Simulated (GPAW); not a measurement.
# The (001) face of hcp Y (6-atom slab): surface electronic structure, part 2 of 3

Aim: the bands that angle-resolved photoemission would see on the (001) face of hcp Y (6-atom slab), and the vacuum level.

GPAW 26.7.0; DFT, PBEsol, PAW datasets of GPAW, plane waves, scalar-relativistic.

So far: The structure; The crystal that the slab is cut from.

### 3. Relaxation

System of this step: Y. The cell holds 6 atoms: 6 Y. Cell: a = 3.647 Å, b = 3.647 Å, c = 30.326 Å, α = 90.0°, β = 90.0°, γ = 120.0°. It derives from Y. How the cell was made: stoichiometric; both faces alike. Regions: L1, 1 atom (1 Y); L2, 1 atom (1 Y); L3, 1 atom (1 Y); rest, 3 atoms (3 Y). Vacuum lies along c.

The cut or typed positions aren't at rest, and spectra shift with geometry, so the relaxation comes first. 2 atoms are held to stand for the bulk.

run.py reads:

```python
import json
import numpy as np
from ase import Atoms
from ase.parallel import paropen
from gpaw import GPAW, PW, FermiDirac, Mixer, MixerDif, setup_paths
from ase.constraints import FixAtoms
from ase.optimize import BFGS

setup_paths.insert(0, '.')
atoms = Atoms(['Y', 'Y', 'Y', 'Y', 'Y', 'Y'],
              cell=[[3.6474, 0.0, 0.0], [-1.8237, 3.158741, 0.0], [0.0, 0.0, 30.3265]],
              scaled_positions=[[0.333333, 0.666667, 0.736204], [0.666667, 0.333333, 0.641723], [0.333333, 0.666667, 0.547241], [0.666667, 0.333333, 0.452759], [0.333333, 0.666667, 0.358277], [0.666667, 0.333333, 0.263796]],
              pbc=(True, True, True))
params = dict(mode=PW(420),
              xc='PBEsol',
              kpts={'size': (12, 12, 1), 'gamma': True},
              occupations=FermiDirac(0.05),
              nbands=-8,
              maxiter=200,
              txt='gs.txt',
              mixer=Mixer(0.05, 8, 80))
atoms.set_constraint(FixAtoms([2, 3]))
atoms.calc = calc = GPAW(**params)
opt = BFGS(atoms, trajectory='relax.traj', logfile='relax.log')
done = opt.run(fmax=0.03, steps=45)
atoms.get_potential_energy()
ef = calc.get_fermi_level()
nk, ns = len(calc.get_ibz_k_points()), calc.get_number_of_spins()
out = dict(free=atoms.get_potential_energy(force_consistent=True), ef=ef, nel=calc.get_number_of_electrons(), cell=atoms.cell[:], frac=atoms.get_scaled_positions(wrap=False),
           eig=[[calc.get_eigenvalues(k, s) for k in range(nk)] for s in range(ns)], forces=atoms.get_forces(apply_constraint=False), done=bool(done))
out['v'] = calc.get_electrostatic_potential().mean(axis=(0, 1))
with paropen('out.json', 'w') as f:
    json.dump(out, f, default=lambda a: a.tolist())
```

Command:

```sh
$ gpaw-setup -f PBEsol Y > setup.log
$ OMP_NUM_THREADS=1 mpirun -n 4 gpaw python run.py > run.log
```

Numbers of over 12 decimals in the logs are rounded to 6 here.

Log:

```text
__  _  _
 | _ |_)|_||  |
 |__||  | ||/\| - 26.7.0

units:  Angstrom and eV
cores:  4
OpenMP: True

Versions:

Paths:

Git-hashes:

OMP_NUM_THREADS: 1

Environment variables:
  GPAW_CPUPY:          False
  GPAW_DEBUG:          False
  GPAW_MPI_BACKEND:    cgpaw
  GPAW_MPI_OPTIONS:    None
  GPAW_NO_C_EXTENSION: False
  GPAW_NO_GPU_MPI:     False
  GPAW_TRACE:          False
  GPAW_USE_GPUS:       False

Input parameters:
  mode=PW(ecut=420.0),
  kpts=MonkhorstPack(size=(12, 12, 1), gamma=True),
  maxiter=200,
  mixer=Pulay(name='pulay', nmaxold=8, beta=0.05, weight=80, sigma=0.015, g_ss=None),
  nbands=-8,
  occupations=Occupations(name='fermi-dirac', width=0.05, fixmagmom=False),
  xc=XC(name='PBEsol')

Diagonalizing LCAO Hamiltonian
Converting LCAO to pw mode

        Y

           Y

        Y

           Y

        Y

           Y

Atoms  # Å, Bohr magnetons
|   | symbol |         x |        y |         z |    initial magnetic moments |
|---|--------|-----------|----------|-----------|-----------------------------|
| 0 |      Y | -0.000002 | 2.105828 | 22.326491 | ( 0.0000,  0.0000,  0.0000) |
| 1 |      Y |  1.823702 | 1.052913 | 19.461213 | ( 0.0000,  0.0000,  0.0000) |
| 2 |      Y | -0.000002 | 2.105828 | 16.595904 | ( 0.0000,  0.0000,  0.0000) |
| 3 |      Y |  1.823702 | 1.052913 | 13.730596 | ( 0.0000,  0.0000,  0.0000) |
| 4 |      Y | -0.000002 | 2.105828 | 10.865287 | ( 0.0000,  0.0000,  0.0000) |
| 5 |      Y |  1.823702 | 1.052913 |  8.000009 | ( 0.0000,  0.0000,  0.0000) |

Unit cell  # Å
| periodic |         x |        y |         z |   lengths |     angles |
|----------|-----------|----------|-----------|-----------|------------|
|      yes |  3.647400 | 0.000000 |  0.000000 |  3.647400 |  90.000000 |
|      yes | -1.823700 | 3.158741 |  0.000000 |  3.647400 |  90.000000 |
|      yes |  0.000000 | 0.000000 | 30.326500 | 30.326500 | 120.000000 |

Number of symmetries: 2
Symmetry operations  # r_c * U_cc + t_c -> r_c
|   | kind |            matrix            |
|---|------|------------------------------|
| 0 |  E   |  1, 0, 0,  0, 1, 0,  0, 0, 1 |
| 1 |  i   | -1, 0, 0,  0,-1, 0,  0, 0,-1 |

BZ-sampling:
  Number of BZ points: 144
  Number of IBZ points: 74

  Monkhorst-Pack size: [12, 12, 1]
  Monkhorst-Pack shift: [0.041667, 0.041667, 0.0]

K-points  # in reciprocal-cell coordinates
|     |                                coordinates |     weight |
|-----|--------------------------------------------|------------|
|   0 | ( -0.00000000,  -0.00000000,   0.00000000) | 0.00694444 |
|   1 | ( -0.00000000,   0.08333333,   0.00000000) | 0.01388889 |
|   2 | ( -0.00000000,   0.16666667,   0.00000000) | 0.01388889 |
|   3 | ( -0.00000000,   0.25000000,   0.00000000) | 0.01388889 |
|   4 | ( -0.00000000,   0.33333333,   0.00000000) | 0.01388889 |
|   5 | ( -0.00000000,   0.41666667,   0.00000000) | 0.01388889 |
|   6 | ( -0.00000000,   0.50000000,   0.00000000) | 0.00694444 |
|   7 | (  0.08333333,  -0.41666667,   0.00000000) | 0.01388889 |
|   8 | (  0.08333333,  -0.33333333,   0.00000000) | 0.01388889 |
|   9 | (  0.08333333,  -0.25000000,   0.00000000) | 0.01388889 |
| ... |                                            |            |
|  73 | (  0.50000000,   0.50000000,   0.00000000) | 0.00694444 |

Plane wave coefficients: 6906
Cutoff: 420.0 eV

Spin-components: 1 (collinear spins)
Bands:           41
Projectors:      36
Spin-degeneracy: 2
Datatype:        complex128

  Storage: CPU
  Wave functions: 326_458_400 bytes (81_614_600 per core)
  Projectors: 167_210_400 bytes (41_802_600 per core)

Parallelization:
  kpt:    4
  domain: 1
  band:   1

Density:
  Valence electrons: 66.0
  Components: 1
  Grid points: [ 18  18 144]
  Charge: 0.0  # |e|

Potential:
  Grid points: [ 18  18 144]

species:
  Y:
    name:    Yttrium
    Z:       39.0
    valence: 11
    core:    28
    charge:  0.0  # [|e|]
    compensation charges:
      type: gauss
      rc: 0.40  # [Å]
      lmax: 2
    cutoffs:
      filter: 2.39  # [Å]
      core: 1.70  # [Å]
    projectors
    | kind |    occ | energy [eV] | rcut [Å] |
    |------|--------|-------------|----------|
    |   4s |  2.000 |     -47.929 |    1.328 |
    |   5s |  2.000 |      -4.119 |    1.328 |
    |   4p |  6.000 |     -27.892 |    1.318 |
    |   5p |  0.000 |      -1.425 |    1.318 |
    |   4d |  1.000 |      -2.527 |    1.286 |
    |    d |        |      24.684 |    1.286 |

    Using partial waves for Y as LCAO basis

Reference energy: -552224.632334  # eV

eigensolver:
  PPCG
  Converge bands: occupied
  niter=2

density mixing:
  Pulay-Mixer
  Linear mixing parameters: 0.05
  Old densities: 8
  Fourier metric: weight=80, sigma=0.015

occupation numbers:
  Fermi-Dirac:
    width: 0.0500  # eV

poisson solver:
  ecut: 3360.0  # eV

xc functional:
  name: PBEsol with 2 nearest neighbor stencil

Initialization done in: 5.591 s

convergence criteria:
- Maximum [total energy] change in last 3 cyles: 0.0005 eV / valence electron
- Maximum integral of absolute [dens]ity change: 0.0001 electrons / valence electron
- Maximum integral of absolute [eigenst]ate change: 4e-08 eV^2 / valence electron
maximum number of iterations: 200

SCF iterations
|iter     |     time |      energy | eigst |  dens |
|---------|----------|-------------|-------|-------|
|iter:   1|       0s |  -30.401550 | -0.33 |       |
|iter:   2|       6s |  -31.737019 | -0.59 | -1.18 |
|iter:   3|      12s |  -29.291215 | -1.37 | -0.95 |
|iter:   4|      19s |  -29.015491 | -1.63 | -1.31 |
|iter:   5|      25s |  -29.196509 | -1.78 | -1.38 |
|iter:   6|      31s |  -28.702398 | -1.58 | -1.35 |
|iter:   7|      37s |  -28.840885 | -1.71 | -1.67 |
|iter:   8|      43s |  -28.708740 | -2.48 | -1.54 |
|iter:   9|      49s |  -28.690614 | -2.05 | -1.72 |
|iter:  10|      55s |  -28.646606 | -2.92 | -1.83 |
|iter:  11|      64s |  -28.649781 | -3.73 | -2.05 |
|iter:  12|      71s |  -28.653830c| -3.53 | -2.21 |
|iter:  13|      77s |  -28.653598c| -4.51 | -2.58 |
|iter:  14|      83s |  -28.653699c| -4.57 | -2.80 |
|iter:  15|      90s |  -28.653747c| -5.41 | -3.00 |
|iter:  16|      96s |  -28.653720c| -5.95 | -3.19 |
|iter:  17|     104s |  -28.653817c| -5.76 | -3.22 |
|iter:  18|     110s |  -28.653845c| -6.51 | -3.62 |
|iter:  19|     116s |  -28.653853c| -7.18 | -3.82 |
|iter:  20|     123s |  -28.653857c| -7.33 | -3.89 |
|iter:  21|     127s |  -28.653856c| -7.59c| -3.92 |
|iter:  22|     136s |  -28.653859c| -7.06 | -3.95 |
|iter:  23|     143s |  -28.653869c| -7.72c| -4.30c|

Converged in 23 steps
SCF loop duration: 148.969 s (6.477 s/step)
[...]
Energy contributions:
  Kinetic:          -4.067414
  Coulomb:           8.027740
  Zero:             -1.103604
  External:          0.000000
  Xc:              -31.510299
  Entropy:          -0.119175
  Spinorbit:         0.000000
  ----------------------------
  Free energy:     -28.772752
  Extrapolated:    -28.713165

dipole moment: (0.000313, 0.000543, 0.005212)  # |e|*Ang

Fermi level: 2.223
Eigenvalues  # (at kpt = [-0.000, -0.000, 0.000])
| band index |      eig [eV] | occ [0-2] |
|------------|---------------|-----------|
[...]
|        ... |               |           |
[...]
|        ... |               |           |
[...]
No gap
No difference between direct/indirect transitions

Forces  # eV/Ang
|        x |        y |        z |
|----------|----------|----------|
[...]
Force computation time: 0.937  # s

[...]
Y

           Y

Atoms  # Å, Bohr magnetons
|   | symbol |         x |        y |         z |    initial magnetic moments |
|---|--------|-----------|----------|-----------|-----------------------------|
[...]
| 4 |      Y |  0.000004 | 2.105825 | 10.937821 | ( 0.0000,  0.0000,  0.0000) |
| 5 |      Y |  1.823699 | 1.052914 |  8.264646 | ( 0.0000,  0.0000,  0.0000) |

Unit cell  # Å
| periodic |         x |        y |         z |   lengths |     angles |
|----------|-----------|----------|-----------|-----------|------------|
|      yes |  3.647400 | 0.000000 |  0.000000 |  3.647400 |  90.000000 |
|      yes | -1.823700 | 3.158741 |  0.000000 |  3.647400 |  90.000000 |
|      yes |  0.000000 | 0.000000 | 30.326500 | 30.326500 | 120.000000 |

Initialization done in: 1.148 s

convergence criteria:
- Maximum [total energy] change in last 3 cyles: 0.0005 eV / valence electron
- Maximum integral of absolute [dens]ity change: 0.0001 electrons / valence electron
- Maximum integral of absolute [eigenst]ate change: 4e-08 eV^2 / valence electron
maximum number of iterations: 200

SCF iterations
|iter     |     time |      energy | eigst |  dens |
|---------|----------|-------------|-------|-------|
|iter:   1|     858s |  -40.003965 | -0.26 |       |
[...]
|iter:   8|     909s |  -28.866970 | -2.81 | -1.56 |
|iter:   9|     916s |  -28.800108 | -2.78 | -1.61 |
|iter:  10|     923s |  -28.832523 | -3.46 | -1.77 |
|iter:  11|     930s |  -28.729153 | -2.28 | -1.68 |
|iter:  12|     937s |  -28.727954 | -3.55 | -2.21 |
[...]
|iter:  22|    1019s |  -28.721026c| -7.57c| -4.25c|

Converged in 22 steps
SCF loop duration: 166.979 s (7.590 s/step)
Energy contributions relative to reference atoms: (reference = -552224.632334)

Energy contributions:
  Kinetic:          -2.969410
  Coulomb:           7.241159
  Zero:             -1.104932
  External:          0.000000
  Xc:              -31.829025
  Entropy:          -0.117637
  Spinorbit:         0.000000
  ----------------------------
  Free energy:     -28.779844
  Extrapolated:    -28.721026

dipole moment: (-0.000172, -0.000298, -0.002862)  # |e|*Ang

Fermi level: 2.214
Eigenvalues  # (at kpt = [-0.000, -0.000, 0.000])
| band index |      eig [eV] | occ [0-2] |
|------------|---------------|-----------|
[...]
|        ... |               |           |
[...]
|        ... |               |           |
[...]
No gap
No difference between direct/indirect transitions

Forces  # eV/Ang
|        x |        y |        z |
|----------|----------|----------|
[...]
| -0.00000 |  0.00000 |  0.08701 |  # Y    4
| -0.00000 |  0.00000 | -0.06964 |  # Y    5

Force computation time: 1.135  # s

        Y

           Y

        Y

           Y

        Y

           Y

Atoms  # Å, Bohr magnetons
|   | symbol |         x |        y |         z |    initial magnetic moments |
|---|--------|-----------|----------|-----------|-----------------------------|
| 0 |      Y |  0.000001 | 2.105827 | 22.069041 | ( 0.0000,  0.0000,  0.0000) |
| 1 |      Y |  1.823696 | 1.052916 | 19.377918 | ( 0.0000,  0.0000,  0.0000) |
| 2 |      Y | -0.000002 | 2.105828 | 16.595904 | ( 0.0000,  0.0000,  0.0000) |
| 3 |      Y |  1.823702 | 1.052913 | 13.730596 | ( 0.0000,  0.0000,  0.0000) |
| 4 |      Y |  0.000004 | 2.105825 | 10.948582 | ( 0.0000,  0.0000,  0.0000) |
| 5 |      Y |  1.823699 | 1.052914 |  8.257459 | ( 0.0000,  0.0000,  0.0000) |

Unit cell  # Å
| periodic |         x |        y |         z |   lengths |     angles |
|----------|-----------|----------|-----------|-----------|------------|
|      yes |  3.647400 | 0.000000 |  0.000000 |  3.647400 |  90.000000 |
|      yes | -1.823700 | 3.158741 |  0.000000 |  3.647400 |  90.000000 |
|      yes |  0.000000 | 0.000000 | 30.326500 | 30.326500 | 120.000000 |

Initialization done in: 1.887 s

convergence criteria:
- Maximum [total energy] change in last 3 cyles: 0.0005 eV / valence electron
- Maximum integral of absolute [dens]ity change: 0.0001 electrons / valence electron
- Maximum integral of absolute [eigenst]ate change: 4e-08 eV^2 / valence electron
maximum number of iterations: 200

SCF iterations
|iter     |     time |      energy | eigst |  dens |
|---------|----------|-------------|-------|-------|
|iter:   1|    1028s |  -28.880640 | -2.39 |       |
|iter:   2|    1035s |  -30.112566 | -1.19 | -1.56 |
|iter:   3|    1042s |  -28.734103 | -1.62 | -1.17 |
|iter:   4|    1048s |  -28.753337 | -2.73 | -2.10 |
|iter:   5|    1054s |  -28.727595c| -2.95 | -2.00 |
|iter:   6|    1060s |  -28.729153c| -3.78 | -2.44 |
|iter:   7|    1067s |  -28.722795c| -3.52 | -2.39 |
|iter:   8|    1073s |  -28.723013c| -4.46 | -3.10 |
|iter:   9|    1079s |  -28.723090c| -4.80 | -3.19 |
|iter:  10|    1087s |  -28.723007c| -5.47 | -3.36 |
|iter:  11|    1093s |  -28.722832c| -5.31 | -3.48 |
|iter:  12|    1100s |  -28.722899c| -6.00 | -3.75 |
|iter:  13|    1106s |  -28.722874c| -6.64 | -4.13c|
|iter:  14|    1112s |  -28.722883c| -6.87 | -4.13c|
|iter:  15|    1118s |  -28.722877c| -7.41c| -4.54c|

Converged in 15 steps
SCF loop duration: 95.961 s (6.397 s/step)
Energy contributions relative to reference atoms: (reference = -552224.632334)

Energy contributions:
  Kinetic:          -3.259522
  Coulomb:           7.444690
  Zero:             -1.103988
  External:          0.000000
  Xc:              -31.745228
  Entropy:          -0.117657
  Spinorbit:         0.000000
  ----------------------------
  Free energy:     -28.781706
  Extrapolated:    -28.722877

dipole moment: (0.000064, 0.000111, 0.001067)  # |e|*Ang

Fermi level: 2.215
Eigenvalues  # (at kpt = [-0.000, -0.000, 0.000])
| band index |      eig [eV] | occ [0-2] |
|------------|---------------|-----------|
[...]
|        ... |               |           |
[...]
|         31 |         2.372 |     0.083 |
|         32 |         3.093 |     0.000 |
|         33 |         3.221 |     0.000 |
|         34 |         3.541 |     0.000 |
|         35 |         3.684 |     0.000 |
|         36 |         3.684 |     0.000 |
|         37 |         3.732 |     0.000 |
|        ... |               |           |
|         40 |         3.872 |     0.000 |

No gap
No difference between direct/indirect transitions

Forces  # eV/Ang
|        x |        y |        z |
|----------|----------|----------|
| -0.00001 |  0.00000 |  0.02924 |  # Y    0
|  0.00001 | -0.00000 | -0.02223 |  # Y    1
|  0.00000 | -0.00000 | -0.16766 |  # Y    2
| -0.00000 |  0.00000 |  0.16766 |  # Y    3
| -0.00001 |  0.00000 |  0.02223 |  # Y    4
|  0.00001 | -0.00000 | -0.02924 |  # Y    5

Force computation time: 0.798  # s

timing:  # [seconds]
  Total:  1131.152  # ━━━━━━━━━━━━━━━━━━━━━━━━━━━━━━━━━━━━━━━━━━━━━━━━━━━━━━━
  Init:      5.227  # ╸
  SCF:    1105.838  # ━━━━━━━━━━━━━━━━━━━━━━━━━━━━━━━━━━━━━━━━━━━━━━━━━━━━━━
  Forces:    8.097  # ╸
  Move:     11.181  # ╸

Max RSS: 364.309  # MiB
```

It took 19 min on 4 MPI ranks of Intel Xeon Platinum 8488C (Sapphire Rapids), shared host.

The steps of the relaxation:

| step | energy less that of the first step (eV) | largest force (eV/Å) |
| --- | --- | --- |
| 1 | 0.0000 | 0.3172 |
| 2 | -0.0036 | 0.3034 |
| 3 | -0.0381 | 0.1198 |
| 4 | -0.0390 | 0.1392 |
| 5 | -0.0414 | 0.1711 |
| 6 | -0.0478 | 0.1995 |
| 7 | -0.0593 | 0.1894 |
| 8 | -0.0672 | 0.0870 |
| 9 | -0.0690 | 0.0292 |

The atoms that moved most (Å):

| atom | dx | dy | dz | length |
| --- | --- | --- | --- | --- |
| Y1 | 0.000 | 0.000 | -0.257 | 0.257 |
| Y6 | 0.000 | 0.000 | 0.257 | 0.257 |
| Y2 | 0.000 | 0.000 | -0.083 | 0.083 |
| Y5 | 0.000 | 0.000 | 0.083 | 0.083 |

The relaxed structure:

```xyz
6
Lattice="3.6474 0.0000 0.0000 -1.8237 3.1587 0.0000 0.0000 0.0000 30.3265" Properties=species:S:1:pos:R:3
Y     0.0000    2.1058   22.0690
Y     1.8237    1.0529   19.3779
Y     0.0000    2.1058   16.5959
Y     1.8237    1.0529   13.7306
Y     0.0000    2.1058   10.9486
Y     1.8237    1.0529    8.2575
```

This step gave:

```yaml
free_energy: -28.78 eV
fermi_energy: 2.215 eV
work_function_upper_face: 3.321 eV
work_function_lower_face: 3.321 eV
```

The relaxation ends 12 meV an atom lower, with a reported largest force of 0.029 eV/Å.

[end of part 2 of 3]

[Logs are printed without paths, hosts, clocks, repeated set-up lines and the standing remarks that a program may print on its own settings, such as how far it seeks lower states.]

[Hosts, paths, dates, database ids (printed as entryN), source tags and the programs' standing remarks are cut or masked in the printed files.]

[Maps of the electrostatic potential energy from the unnamed code leave out the sawtooth potential of an applied field or a dipole correction, so their vacuum need not be flat; work functions include it.]
